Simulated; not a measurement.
CdI2 (P-3m1): refractive index against wavelength

The refractive index of CdI2 (P-3m1) along x below the direct gap (2.51 eV on the mesh) is read from one computed spectrum, n = √(Re ε). x, y and z are the Cartesian axes of the input cell.

Cell: a, b, c = 4.244, 4.244, 6.859 Å (primitive vectors), 3 atoms.

Method: PBEsol, independent particles, k-mesh 6×6×4 with interpolation inside its cells, Gaussian parameter 0.1 eV.

Launch of the response step: `dft run input.yaml --threads 4 --pin off --max-ram 8192MiB --backend cpu --events-out ev --progress --plain --runs-dir out`. The run took 85 s, on 4 threads of Intel(R) Xeon(R) Processor @ 2.50GHz (Skylake/Cascade Lake) (shared host).

| wavelength (nm) | photon energy E (eV) | n |
| --- | --- | --- |
| 3000 | 0.413 | 2.5126 |
| 2000 | 0.620 | 2.5218 |
| 1550 | 0.800 | ? |
| 1310 | 0.946 | 2.5448 |
| 1064 | 1.165 | 2.5667 |
| 850 | 1.459 | 2.6060 |
| 700 | 1.771 | 2.6643 |

In the single-oscillator model n² − 1 = E₀E_d/(E₀² − E²), so 1/(n² − 1) = E₀/E_d − E²/(E₀E_d) is linear in E².

Working, on the rows shown:

| x = E² (eV²) | y = 1/(n² − 1) |
| --- | --- |
| 0.170801 | 0.188212 |
| 0.384302 | 0.186585 |
| 0.895757 | 0.182615 |
| 1.35784 | 0.178957 |
| 2.12762 | 0.172675 |
| 3.13716 | 0.163975 |

Means: x̄ = 1.3456, ȳ = 0.17884. Σ(x − x̄)(y − ȳ) = -0.05161, Σ(x − x̄)² = 6.328. Slope = -0.05161 / 6.328 = -0.008155; intercept = ȳ − slope · x̄ = 0.18981. Turned back into n, the line misses the rows shown by at most 0.0017.

**Question.** What does the fit predict for the withheld row, and how well does it do?

**Answer.** At x = 0.63984 the line gives y = 0.18459, that is 2.5333. The run gave 2.5331, so the interpolation is off by 0.00015, 0.1 % of the range in the table.

Refitted with all rows, the slope is -0.008157 and the intercept 0.18982. These give E₀ = √(intercept/−slope) = 4.82 eV and E_d = E₀/intercept = 25.4 eV; E₀ is 1.9 times the direct gap. The electronic limit at long wavelengths, without lattice vibrations, is n = √(1 + 1/intercept) = 2.504. The cell comes from an older database entry, whose edges can be off by a per cent or so. Excitons are left out and so are local fields; PBEsol gaps are as a rule too small. Spin-orbit coupling is left out.
